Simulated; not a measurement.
# Effective band structure of MgCu2SiS4, part 2 of 2

How much of the parent's band structure survives the superstructure in MgCu2SiS4?

DFT, LDA, plane-wave PAW, default files, scalar-relativistic.

So far: Set-up; Unfolding onto the small cell.

**2. Unfolding onto the small cell (continued)**

Maxima picked by a test of local sharpness, so broad peaks and shoulders can be missing; peaks within 0.45 eV of a curve's cut are left out. Valence peaks, by row:

| photon energy (eV) | binding energy (eV) | height (% of the maximum within 13 eV) | main shell | its share (%) |
| --- | --- | --- | --- | --- |
| 21.2 | 7.873 | 14 | S 3p | 90.44 |
| 21.2 | 5.473 | 46.81 | S 3p | 92.65 |
| 21.2 | 3.373 | 100 | S 3p | 81.16 |
| 21.2 | 1.623 | 82.09 | Cu 3d | 83.56 |
| 100 | 13.07 | 8.344 | S 3s | 82.74 |
| 100 | 5.423 | 10.2 | S 3p | 59.92 |
| 100 | 3.373 | 38.11 | Cu 3d | 69.29 |
| 100 | 1.623 | 100 | Cu 3d | 97.73 |
| 1487 | 14.37 | 19.1 | S 3s | 81.79 |
| 1487 | 13.07 | 50.68 | S 3s | 95.27 |
| 1487 | 7.873 | 11.83 | S 3s | 39.13 |
| 1487 | 5.423 | 16.07 | S 3p | 58.77 |
| 1487 | 3.373 | 44.64 | Cu 3d | 57.5 |
| 1487 | 1.623 | 100 | Cu 3d | 94.98 |
| 9252 | 14.37 | 38.43 | S 3s | 83.92 |
| 9252 | 13.07 | 103.2 | S 3s | 96.56 |
| 9252 | 7.873 | 17.87 | S 3s | 53.49 |
| 9252 | 5.523 | 11.96 | Cu 4s | 37.37 |
| 9252 | 4.323 | 12.63 | S 3p | 32.04 |
| 9252 | 3.423 | 11.99 | S 3p | 49.16 |
| 9252 | 1.573 | 17.29 | Cu 3d | 67.83 |

The intensity has structure finer than the step of the table below, so its rows give means over 1 eV, whole bins alone (the curve runs from -16.2 to 1.45 eV). Peaks (eV: height): Cu L-alpha -1.5: 99.8; S K-beta -3.5: 99.9, -0.7: 40.4; S K-beta, E along x -3.5: 100; S K-beta, E along y -3.4: 100, -0.8: 43.4; S K-beta, E along z -3.5: 100, -0.7: 40.9.

Shapes are the site's partial DOS without matrix elements, which overweights lines from ligand s bands. Table of intensity by emission energy less the core level's binding energy, zero at the valence-band maximum; means over each step; 7 of 12 lines; values in % of the unpolarised maximum:

| emission energy less the core level's binding energy (eV) | Cu L-alpha | S K-beta | S K-beta, E along x | S K-beta, E along y | S K-beta, E along z | S L2,3 | Si K-beta |
| --- | --- | --- | --- | --- | --- | --- | --- |
| -15 | 0.265 | 1.08 | 1.03 | 1.12 | 1.09 | 16.5 | 6.36 |
| -14 | 0.468 | 1.35 | 1.29 | 1.41 | 1.35 | 41.3 | 27.4 |
| -13 | 0.729 | 1.04 | 1.00 | 1.08 | 1.02 | 83.4 | 60.9 |
| -12 | 0.460 | 0.992 | 0.974 | 1.00 | 0.998 | 18.4 | 21.1 |
| -11 | 0.384 | 1.27 | 1.25 | 1.26 | 1.30 | 3.04 | 5.59 |
| -10 | 0.461 | 2.00 | 1.95 | 1.99 | 2.07 | 1.40 | 3.19 |
| -9 | 0.661 | 4.84 | 4.63 | 4.83 | 5.07 | 1.61 | 3.09 |
| -8 | 1.13 | 13.0 | 12.3 | 12.9 | 14.0 | 7.12 | 4.90 |
| -7 | 1.54 | 14.1 | 13.6 | 13.8 | 15.0 | 2.58 | 13.9 |
| -6 | 3.43 | 39.5 | 39.2 | 38.7 | 40.7 | 2.11 | 68.3 |
| -5 | 7.80 | 65.9 | 67.5 | 63.9 | 66.1 | 3.20 | 79.3 |
| -4 | 20.3 | 89.9 | 91.9 | 86.7 | 91.2 | 2.58 | 34.0 |
| -3 | 31.2 | 77.5 | 77.4 | 80.1 | 74.8 | 0.984 | 12.3 |
| -2 | 72.3 | 29.7 | 29.9 | 31.2 | 27.9 | 1.76 | 12.8 |
| -1 | 80.1 | 37.0 | 34.2 | 39.9 | 37.0 | 4.40 | 18.3 |
| 0 | 27.3 | 22.2 | 23.9 | 22.0 | 20.8 | 1.09 | 7.08 |

Window up to 4.9 eV. Shell moments, by row:

| element | shell | occupied states an atom | centre of occupied part (eV) | rms width of occupied part (eV) | centre up to the window's top (eV) | rms width up to the window's top (eV) |
| --- | --- | --- | --- | --- | --- | --- |
| Cu | 4s | 0.621 | -7.324 | 4.116 | -2.079 | 6.32 |
| Cu | 4p* | 0.247 | -2.446 | 1.962 | 2.989 | 2.408 |
| Cu | 3d | 9.832 | -1.87 | 1.369 | -1.819 | 1.456 |
| S | 3s | 1.722 | -12.28 | 3.011 | -10.7 | 5.51 |
| S | 3p | 4.881 | -3.819 | 1.957 | -3.103 | 2.873 |
| Si | 3s | 1.088 | -10.45 | 3.867 | -5.486 | 7.202 |
| Si | 3p | 2.246 | -7.499 | 4.196 | -2.165 | 6.278 |
| Mg | 3s | 0.5825 | -6.792 | 4.161 | -0.7402 | 5.919 |
| Mg | 3p* | 0.2403 | -2.382 | 1.852 | 3.018 | 2.355 |

Table of broadened DOS, unweighted empty DOS by E, zero at the valence-band maximum; read off at these points:

E (eV), broadened DOS, unweighted empty DOS (states/eV/cell) and a bar:
```
    -0.95        0.0 
    -0.75        0.0 
    -0.45        0.0 
    -0.25        0.0 
    -0.05        0.0 
     0.05        0.0 
     0.25        0.0 
     0.55        0.0 
     0.75        0.0 
     1.05        0.0 
     1.25        0.0 
     1.55        0.0 
     1.75        0.2 
     2.05        1.6 ####
     2.25        3.6 ##########
     2.55        6.6 ##################
     2.75        8.5 #######################
     3.05       10.8 #############################
     3.15       11.0 ##############################
     3.25       10.9 ##############################
     3.55        9.9 ###########################
     3.75        8.6 ########################
     4.05        7.2 ####################
     4.25        7.8 #####################
```

Recipe: projected DOS times atomic cross section and asymmetry factor (unpolarised light, 90° from the beam), occupied states only, Fermi edge at 300 K, a Lorentzian width of 0.2 eV growing by 0.03 eV per eV of binding energy, and a resolution of 0.45 eV. Curves are cut 10 eV under the photon energy, above any shell that the free atom's threshold puts out of reach, or at the lower edge of the window: 11.2 eV at 21.2 eV, 16.3 eV at 100 eV, 16.3 eV at 1486.7 eV and 16.3 eV at 9251.7 eV. A star in tables and legends marks shells that hold the states left over by the projection (1.4 % of the filled ones), a stand-in for orbitals that the files don't project on. Matrix elements of the solid and inelastic losses aren't modelled, nor non-dipole terms, which matter above 3 keV.

Share of each shell in the spectrum's area (%), by photon energy:

| shell | 21.2 eV | 100 eV | 1486.7 eV | 9251.7 eV |
| --- | --- | --- | --- | --- |
| Cu 4s | 0.1 | 0.2 | 1.4 | 6.8 |
| Cu 3d | 32.2 | 76.8 | 51.5 | 8.3 |
| S 3s | 0.0 | 5.5 | 26.8 | 71.1 |
| S 3p | 66.7 | 15.8 | 16.8 | 7.2 |
| Si 3s | 0.2 | 0.6 | 2.3 | 5.3 |

Cross sections used, in Mb an electron:

| shell | 21.2 eV | 100 eV | 1486.7 eV | 9251.7 eV |
| --- | --- | --- | --- | --- |
| Cu 4s | 0.027 | 0.018 | 2.8e-4 | 5.4e-6 |
| Cu 3d | 0.80 | 0.72 | 8.0e-4 | 5.7e-7 |
| S 3s | - | 0.12 | 9.8e-4 | 1.0e-5 |
| S 3p | 1.1 | 0.13 | 2.5e-4 | 5.0e-7 |
| Si 3s | 0.13 | 0.076 | 5.3e-4 | 4.8e-6 |

States with weight above 0.08 nearest the zero at A of the zone, within the window kept, -6.2 to 5.1 eV (levels that the program groups as degenerate share a row):

| E (eV) | weight, total |
| --- | --- |
| -1.85 | 0.37 |
| -1.73 | 0.26 |
| -1.60 | 0.52 |
| -1.60 | 0.71 |
| -1.45 | 0.21 |
| -1.32 | 0.18 |
| -1.03 | 0.74 |
| -0.40 | 0.97 |
| -0.27 | 0.97 |
| 2.15 | 0.58 |

At this level the gap is 1.65 eV on the path.

**3. Outcome**

```
least gap of the main run, on its meshes and path                                                       : 1.65 eV
valence top among the solved points                                                                     : 0.00 eV, weight 0.50 at (0.00, 0.00, 0.00) of the small cell's zone
conduction bottom among the solved points                                                               : 1.65 eV, weight 0.77 at (0.00, 0.00, 0.00) of the small cell's zone
weight of the stored levels near the edges (6 eV each way at most) held by levels of under half a state : 64 %, in 27.2 levels a point
strongest listed peak within 13 eV of the zero, at 1486.7 eV                                            : 1.6 eV binding, mostly Cu 3d
strongest listed peak within 13 eV of the zero, at 21.2 eV                                              : 3.4 eV binding, mostly S 3p
Cu 3d centre of the filled part                                                                         : -1.87 eV (9.8 states an atom)
```

**Reading.** In MgCu2SiS4, 7 % of the unfolded weight of the stored levels near the edges (6 eV each way at most) lies in levels of weight 0.8 or more, which follow one band of the small cell, and 64 % in levels under 0.5 (counting the strongest levels, 40 or so a point); close or degenerate levels can share a band's weight without a visible splitting, and the cell has a gap of 1.65 eV. At 21.2 eV the valence spectrum has its highest listed peaks within 10.8 eV at 1.6 eV (Cu 3d), 3.4 eV (S 3p) and 5.5 eV (S 3p). At 1486.7 eV the valence spectrum has its highest listed peaks within 13 eV at 1.6 eV (Cu 3d) and 3.4 eV (Cu 3d). The shell named is the one with most of the intensity, cross sections included, not always the one with most states there. In the main run, from 1486.7 eV towards hard X-rays the S 3s share grows by 44 points, as its cross section falls more slowly with photon energy than those of the shells it gains on. Semilocal Kohn–Sham gaps are too small. The cell isn't relaxed at this level (forces up to 0.72 eV/Å). The small cell is a construct: the lattice that results if the sites told apart by the superstructure are taken as alike. No such crystal need exist. Point labels of the unfolded spectra are those of the small cell's ideal zone; band tables of other cells use their own zones, and a strained cell shifts the points a little. In an ordered cell, fractional weights come from the new period, which folds the small cell's bands onto each other and mixes them.

Measured cost: 97 s on 4 threads of Intel Xeon Platinum 8488C (Sapphire Rapids), shared host (SCF, states at listed k-points, bands and DOS, LDA, MgCu2SiS4, 16 atoms, k-mesh 4×4×4, cutoff 420 eV, dense mesh 6×6×6).

[Logs are printed without paths, hosts, clocks, repeated set-up lines and the standing remarks that a program may print on its own settings, such as how far it seeks lower states.]

[Hosts, paths, dates, database ids (printed as entryN), source tags and the programs' standing remarks are cut or masked in the printed files.]

[Maps of the electrostatic potential energy from the program leave out the sawtooth potential of an applied field or a dipole correction, so their vacuum need not be flat; work functions include it.]
